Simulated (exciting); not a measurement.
# Core excitons at the Mg K edge of NaMgF3, part 2 of 3

Wanted: the near-edge spectrum and the bound core excitons at the Mg K edge of NaMgF3.

exciting sodium; X-ray absorption, core-level Bethe-Salpeter equation, exchange and statically screened direct term, Tamm-Dancoff, all-electron LAPW+lo LDA.

So far. Step 3 (A richer basis for the empty states): Against the first ground state the total energy moves by -9 meV an atom and the gap by -0.01 eV.

### 4. Screening, kernels and BSE for Mg atom 1

The absorber has 6 F at 1.98 Å (octahedral, site symmetry m-3m).

Input file input.xml:

```
<input>
  <title>NaMgF3</title>
  <structure speciespath="." autormt="false" epslat="1.0e-5">
    <crystal>
      <basevect>7.4660036711 0.0000000000 0.0000000000</basevect>
      <basevect>0.0000000000 7.4660036711 0.0000000000</basevect>
      <basevect>0.0000000000 0.0000000000 7.4660036711</basevect>
    </crystal>
    <species speciesfile="Mg.xml" rmt="2.099">
      <atom coord="0.5000000000 0.5000000000 0.5000000000"/>
    </species>
    <species speciesfile="Na.xml" rmt="2.207">
      <atom coord="0.0000000000 0.0000000000 0.0000000000"/>
    </species>
    <species speciesfile="F.xml" rmt="1.522">
      <atom coord="0.0000000000 0.5000000000 0.5000000000"/>
      <atom coord="0.5000000000 0.0000000000 0.5000000000"/>
      <atom coord="0.5000000000 0.5000000000 0.0000000000"/>
    </species>
  </structure>
  <groundstate do="skip" xctype="LDA_PW" ngridk="4 4 4" rgkmax="7" gmaxvr="14" nempty="8" swidth="0.001" maxscl="100" epsengy="1e-5"/>
  <xs xstype="BSE" ngridk="4 4 4" ngridq="4 4 4" vkloff="0.097 0.273 0.493" rgkmax="7" nempty="27" gqmax="3" lmaxapwwf="5" lmaxemat="2" broad="0.01654" tevout="true">
    <energywindow intv="45.472 47.089" points="440"/>
    <screening screentype="full" nempty="47"/>
    <BSE xas="true" xasspecies="1" xasatom="1" xasedge="K" bsetype="singlet" nstlxas="1 23"/>
    <qpointset>
      <qpoint>0 0 0</qpoint>
    </qpointset>
    <plan>
      <doonly task="xsgeneigvec"/>
      <doonly task="writepmatxs"/>
      <doonly task="scrgeneigvec"/>
      <doonly task="scrwritepmat"/>
      <doonly task="screen"/>
      <doonly task="scrcoulint"/>
      <doonly task="exccoulint"/>
    </plan>
  </xs>
</input>
```

Input file input.xml for the last start (plan only):

```
  <plan>
    <doonly task="bse"/>
  </plan>
```

The run is started by

```bash
$ OMP_NUM_THREADS=1 mpirun -n 2 exciting
$ OMP_NUM_THREADS=2 exciting
```

Numbers of over 12 decimals in the logs are rounded to 6 here.

Log:

```text
| EXCITING SODIUM started for task xsgeneigvec ( 301)                          =
One-shot GS runs for BSE calculations
One-shot GS runs for k+qmt/2 grids
Info(xsgeneigvec): Generating eigenvectors for Q-point      1
Info(xsgeneigvec): Generation of eigenvectors finished
| EXCITING SODIUM started for task writepmatxs ( 320)                          =
Info(writepmatxs): Momentum matrix elements finished
| EXCITING SODIUM started for task scrgeneigvec ( 401)                         =
One-shot GS runs for BSE calculations
One-shot GS runs for k+qmt/2 grids
Info(xsgeneigvec): Generating eigenvectors for Q-point      1
Using screening GS parameters.
Info(xsgeneigvec): Generation of eigenvectors finished
| EXCITING SODIUM started for task scrwritepmat ( 420)                         =
Info(writepmatxs): Momentum matrix elements finished
Info(scrwritepmat): Momentum matrix elements for screening finished
| EXCITING SODIUM started for task screen ( 430)                               =
Info(screenlauncher): Calculating screening for unshifted q-grid.
Info(screenlauncher): Number of q points:      10
Info(screenlauncher): lowest (partially)  unoccupied state:     21
Info(screenlauncher): highest (partially) occupied state  :     20
Info(screenlauncher): number of occupied states considered:   20
Info(screenlauncher): number of unoccupied states considered:   48
Info(screenlauncher): Starting loop over q-points
Info(screenlauncher): Screening for unshifted q-grid finished
Info(screenlauncher): Screening finished
| EXCITING SODIUM started for task scrcoulint ( 440)                           =
Info(scrcoulintlauncher): Setting up screened Coulomb interaction matrix W.
Info(scrcoulintlauncher): Using momentum transfer vectors from list :   1 to  1
Info(scrcoulintlauncher): Calculating screened Coulomb interaction matrix W
Info(scrcoulintlauncher): Momentum transfer list index: iqmt=  1
Info(scrcoulintlauncher): Momentum transfer: vqmtl=   0.000   0.000   0.000
Info(scrcoulintlauncher): Calculating RR block of W
Info(scrcoulint): Inspecting occupations...
Info(setranges_modxs): Number of non-reduced k-points:       64
Info(setranges_modxs): Number of states considered:       48
Info(setranges_modxs): Number of (partially) occupied states:        2
Info(setranges_modxs): Highest (partially) occupied states:       20
Info(setranges_modxs): Number of (partially) unoccupied states:       28
Info(setranges_modxs): Lowest (partially) unoccupied states:       21
Info(scrcoulint): Selecting transitions...
Info(select_transitions): Inspecting transitions in the  band interval:
  lowest occupied state:   1
  highest occupied state:   2
  lowest unoccupied state:  21
  highest unoccupied state:  43
  Opening gap with a scissor of:      0.000/H      0.000/eV
Info(select_transitions): Number of participating transitions:    2944
Info(scrcoulint): Size of file SCCLI will be about     0.065584 GB
Info(scrcoulint): Using q-grid
Info(scrcoulint): Number of reduced q-points:     10
Info(scrcoulint): Number of non-reduced q-points:     64
Info(scrcoulint): Calculating W(G1,G2,qr) fourier coefficients
Info(scrcoulint): Calculating W matrix elements
Info(scrcoulintlauncher): Screened coulomb interaction finished for iqmt=   1
| EXCITING SODIUM started for task exccoulint ( 441)                           =
Info(exccoulintlauncher): Setting up exchange interaction matrix V.
Info(exccoulintlauncher): Using momentum transfer vectors from list :   1 to  1
Info(exccoulintlauncher):Calculating exchange interaction matrix V
Info(exccoulintlauncher): Momentum transfer list index: iqmt=  1
Info(exccoulintlauncher): Momentum transfer: vqmtl=   0.000   0.000   0.000
Info(exccoulintlauncher): Calculating RR block of V
Info(exccoulint): Inspecting occupations...
Info(setranges_modxs): Number of non-reduced k-points:       64
Info(setranges_modxs): Number of states considered:       48
Info(setranges_modxs): Number of (partially) occupied states:        2
Info(setranges_modxs): Highest (partially) occupied states:       20
Info(setranges_modxs): Number of (partially) unoccupied states:       28
Info(setranges_modxs): Lowest (partially) unoccupied states:       21
Info(exccoulint): Selecting transitions...
Info(select_transitions): Inspecting transitions in the  band interval:
  lowest occupied state:   1
  highest occupied state:   2
  lowest unoccupied state:  21
  highest unoccupied state:  43
  Opening gap with a scissor of:      0.000/H      0.000/eV
Info(select_transitions): Number of participating transitions:    2944
Info(exccoulint): Size of file EXCLI will be about     0.065584 GB
Info(exccoulint): Generating plane wave matrix elements for momentum transfer iqmt=   1
  Timing (in seconds)	   :     548.193
Info(exccoulint): Generating V matrix elements
Info(exccoulint): Zeroing Coulomb potential at G+qmt index:  1
Info(exccoulintlauncher): Exchange interaction finished for iqmt=   1
| EXCITING SODIUM started for task bse ( 445)                                  =
Info(bselauncher): Init time:    0.601529
Info(bselauncher): Setting up and diagonalizing BSE Hamiltonian.
Info(bselauncher): Using momentum transfer vectors from list :   1 to  1
Info(bselauncher): Distributing qmt-points over   1 processes.
Info(bselauncher): BSE type: singlet
Info(bselauncher): Momentum transfer list index: iqmt=  1
Info(bselauncher): Momentum transfer: vqmtl=   0.000   0.000   0.000
Info(bse): Inspecting occupations...
Info(setranges_modxs): Number of non-reduced k-points:       64
Info(setranges_modxs): Number of states considered:       48
Info(setranges_modxs): Number of (partially) occupied states:        2
Info(setranges_modxs): Highest (partially) occupied states:       20
Info(setranges_modxs): Number of (partially) unoccupied states:       28
Info(setranges_modxs): Lowest (partially) unoccupied states:       21
Info(select_transitions): Inspecting transitions in the  band interval:
  lowest occupied state:   1
  highest occupied state:   2
  lowest unoccupied state:  21
  highest unoccupied state:  43
  Opening gap with a scissor of:      0.000/H      0.000/eV
Info(select_transitions): Number of participating transitions:    2944
Info(bse): Selecting transitions...
Info(bse):bsegap (eV):  1249.693818
Info(bse): Assembling BSE matrix
  RR/RA blocks of global BSE-Hamiltonian:
  Size of the Hamiltonian:    2944
  Number of k-points:      64
  Distributing matrix to   1 processes
  Local matrix shape   2944 x  2944
Info(bse): max local RAM needed for BSE matrices ~     0.129150 GB
Info(setup_bse_block): Setting up RR part of hamiltonian
Info(setup_bse_block): Singlet spin state
Info(bse): Diagonalizing RR Hamiltonian (TDA)
Info(bse): Invoking Lapack routine ZHEEVR
      2944 eigen solutions found in the interval:
         i1=       1 i2=    2944
Info(bse): Writing excition energies and oscillator strengths to text file.
Info(makespectrum_dist): Making spectrum using formula for coupling with time reversed AR basis.
Info(makespectrum_dist): Using formalism for vanishing momentum transfer.
Info(writederived): Writing quantities derived from the macroscopic dielectric function.
Info(bselauncher): Spectrum finished for iqmt=  1
Info(bselauncher): All done for BSE type singlet
```

Wall time 23 min (2 MPI ranks of Arm Neoverse V2, shared host).

Wall time by task: xsgeneigvec 24 s, writepmatxs 9.5 s, scrgeneigvec 24 s, scrwritepmat 5.2 s, screen 4.2 min, scrcoulint 8.6 min, exccoulint 9.2 min, bse 22 s.

The Mg K spectrum of Mg atom 1 (energy from the Kohn–Sham onset, core level to the lowest empty state found on the meshes used, 1249.35 eV; the ground-state mesh sets it, and the shifted mesh has its lowest transition 0.35 eV above it; Im ε scaled to the maximum of the singlet run; cut below the end of the band set):

```
E (eV)  Im ε
  -3.0  0.02
  -2.5  0.03
  -2.0  0.04
  -1.5  0.05
  -1.0  0.08
  -0.5  0.15
   0.0  0.21
   0.5  0.25
   1.0  0.33
   1.5  0.37
   2.0  0.47
   2.5  0.67
   3.0  0.85
   3.5  0.82
   4.0  0.76
   4.5  0.75
   5.0  0.85
   5.5  1.00
   6.0  0.79
   6.5  0.73
   7.0  0.63
   7.5  0.46
   8.0  0.34
   8.5  0.27
   9.0  0.25
   9.5  0.27
  10.0  0.31
  10.5  0.34
  11.0  0.36
  11.5  0.39
  12.0  0.36
  12.5  0.35
  13.0  0.33
  13.5  0.34
  14.0  0.31
  14.5  0.24
  15.0  0.22
  15.5  0.19
  16.0  0.15
  16.5  0.11
  17.0  0.09
  17.5  0.08
  18.0  0.06
  18.5  0.05
  19.0  0.05
  19.5  0.05
  20.0  0.05
  20.5  0.05
```

Maxima (height): 3.2 eV (0.87), 5.5 eV (1.00) and 11.5 eV (0.39).

The Hamiltonian has 2944 rows. The lowest groups of eigenvalues and the brightest ones, on the scale above (the program counts from the shifted mesh's onset, 0.35 eV higher). Core spinors bring spin-forbidden partners, so dark means forbidden by spin or by symmetry, and the shifted mesh splits states that symmetry would keep together:

```
energy (eV)  states within 10 meV  relative strength
     -1.867                     2               dark
     -0.751                     2              0.053
     -0.628                     2              0.058
     -0.375                     2               0.13
     -0.271                     2              0.043
     -0.198                     2               0.18
      2.846                     2               0.39
      3.063                     4               0.47
      3.205                     4               0.43
      3.296                     2               0.38
      5.188                     2               0.41
      5.523                     2               0.67
      5.627                     4               1.00
```

### 5. Independent particles

Changes to input.xml since step 4:

```diff
@@ -24,3 +24,3 @@
     <screening screentype="full" nempty="47"/>
-    <BSE xas="true" xasspecies="1" xasatom="1" xasedge="K" bsetype="singlet" nstlxas="1 23"/>
+    <BSE xas="true" xasspecies="1" xasatom="1" xasedge="K" bsetype="IP" nstlxas="1 23"/>
     <qpointset>
@@ -29,9 +29,3 @@
     <plan>
-      <doonly task="xsgeneigvec"/>
-      <doonly task="writepmatxs"/>
-      <doonly task="scrgeneigvec"/>
-      <doonly task="scrwritepmat"/>
-      <doonly task="screen"/>
-      <doonly task="scrcoulint"/>
-      <doonly task="exccoulint"/>
+      <doonly task="bse"/>
     </plan>
```

The run is started by

```bash
$ OMP_NUM_THREADS=2 exciting
```

Log:

```text
| EXCITING SODIUM started for task bse ( 445)                                  =
Info(bselauncher): Init time:    0.598560
Info(bselauncher): Setting up and diagonalizing BSE Hamiltonian.
Info(bselauncher): Using momentum transfer vectors from list :   1 to  1
Info(bselauncher): Distributing qmt-points over   1 processes.
Info(bselauncher): BSE type: IP
Info(bselauncher): Momentum transfer list index: iqmt=  1
Info(bselauncher): Momentum transfer: vqmtl=   0.000   0.000   0.000
Info(bse): Inspecting occupations...
Info(setranges_modxs): Number of non-reduced k-points:       64
[...]
highest unoccupied state:  43
  Opening gap with a scissor of:      0.000/H      0.000/eV
Info(select_transitions): Number of participating transitions:    2944
Info(bse): Selecting transitions...
Info(bse):bsegap (eV):  1249.693818
Info(bse): IP requested, nothing much to do
Info(bse): Writing excition energies and oscillator strengths to text file.
Info(makespectrum_dist): Making spectrum using formula for coupling with time reversed AR basis.
Info(makespectrum_dist): Using formalism for vanishing momentum transfer.
Info(writederived): Writing quantities derived from the macroscopic dielectric function.
Info(bselauncher): Spectrum finished for iqmt=  1
Info(bselauncher): All done for BSE type IP
```

Wall time 1.5 s (2 threads).

Maxima (height): 10.7 eV (0.86), 13.8 eV (0.50) and 17.3 eV (0.96). The spectrum differs from the singlet run by 106 % r.m.s. Moving the earlier curve by +7.2 eV leaves 54 %. The highest maximum lies at 17.3 eV (0.96), against 5.5 eV (1.00).

### 6. Exchange alone

Changes to input.xml since step 5:

```diff
@@ -24,3 +24,3 @@
     <screening screentype="full" nempty="47"/>
-    <BSE xas="true" xasspecies="1" xasatom="1" xasedge="K" bsetype="IP" nstlxas="1 23"/>
+    <BSE xas="true" xasspecies="1" xasatom="1" xasedge="K" bsetype="RPA" nstlxas="1 23"/>
     <qpointset>
```

The run is started by

```bash
$ OMP_NUM_THREADS=2 exciting
```

Log:

```text
| EXCITING SODIUM started for task bse ( 445)                                  =
Info(bselauncher): Init time:    0.589489
Info(bselauncher): Setting up and diagonalizing BSE Hamiltonian.
Info(bselauncher): Using momentum transfer vectors from list :   1 to  1
Info(bselauncher): Distributing qmt-points over   1 processes.
Info(bselauncher): BSE type: RPA
Info(bselauncher): Momentum transfer list index: iqmt=  1
Info(bselauncher): Momentum transfer: vqmtl=   0.000   0.000   0.000
Info(bse): Inspecting occupations...
Info(setranges_modxs): Number of non-reduced k-points:       64
[...]
Info(setup_bse_block): Setting up RR part of hamiltonian
Info(setup_bse_block): Using RPA approximation
Info(bse): Diagonalizing RR Hamiltonian (TDA)
Info(bse): Invoking Lapack routine ZHEEVR
      2944 eigen solutions found in the interval:
         i1=       1 i2=    2944
Info(bse): Writing excition energies and oscillator strengths to text file.
Info(makespectrum_dist): Making spectrum using formula for coupling with time reversed AR basis.
Info(makespectrum_dist): Using formalism for vanishing momentum transfer.
Info(writederived): Writing quantities derived from the macroscopic dielectric function.
Info(bselauncher): Spectrum finished for iqmt=  1
Info(bselauncher): All done for BSE type RPA
```

It took 20 s on 2 threads.

Maxima (height): 10.7 eV (0.85), 13.8 eV (0.50) and 17.3 eV (0.96). The spectrum is that of the independent-particle run within 1 %.

### 7. Direct term alone

Changes to input.xml since step 6:

```diff
@@ -24,3 +24,3 @@
     <screening screentype="full" nempty="47"/>
-    <BSE xas="true" xasspecies="1" xasatom="1" xasedge="K" bsetype="RPA" nstlxas="1 23"/>
+    <BSE xas="true" xasspecies="1" xasatom="1" xasedge="K" bsetype="triplet" nstlxas="1 23"/>
     <qpointset>
```

The run is started by

```bash
$ OMP_NUM_THREADS=2 exciting
```

Log:

```text
| EXCITING SODIUM started for task bse ( 445)                                  =
Info(bselauncher): Init time:    0.618806
Info(bselauncher): Setting up and diagonalizing BSE Hamiltonian.
Info(bselauncher): Using momentum transfer vectors from list :   1 to  1
Info(bselauncher): Distributing qmt-points over   1 processes.
Info(bselauncher): BSE type: triplet
Info(bselauncher): Momentum transfer list index: iqmt=  1
Info(bselauncher): Momentum transfer: vqmtl=   0.000   0.000   0.000
Info(bse): Inspecting occupations...
[...]
Info(setup_bse_block): Setting up RR part of hamiltonian
Info(setup_bse_block): Triplet spin state
Info(bse): Diagonalizing RR Hamiltonian (TDA)
Info(bse): Invoking Lapack routine ZHEEVR
      2944 eigen solutions found in the interval:
         i1=       1 i2=    2944
Info(bse): Writing excition energies and oscillator strengths to text file.
Info(makespectrum_dist): Making spectrum using formula for coupling with time reversed AR basis.
Info(makespectrum_dist): Using formalism for vanishing momentum transfer.
Info(writederived): Writing quantities derived from the macroscopic dielectric function.
Info(bselauncher): Spectrum finished for iqmt=  1
Info(bselauncher): All done for BSE type triplet
```

The job ended after 21 s (2 threads).

Maxima (height): 3.2 eV (0.88), 5.5 eV (1.00) and 11.5 eV (0.39). The spectrum is that of the singlet run within 1 %.

(Part 2 of 3 ends here.)

[Banner, clock and machine lines of the logs are left out without a mark of their own.]

[Logs are printed without paths, hosts, clocks, repeated set-up lines and the standing remarks that a program may print on its own settings, such as how far it seeks lower states.]

[Hosts, paths, dates, database ids (printed as entryN), source tags and the programs' standing remarks are cut or masked in the printed files.]
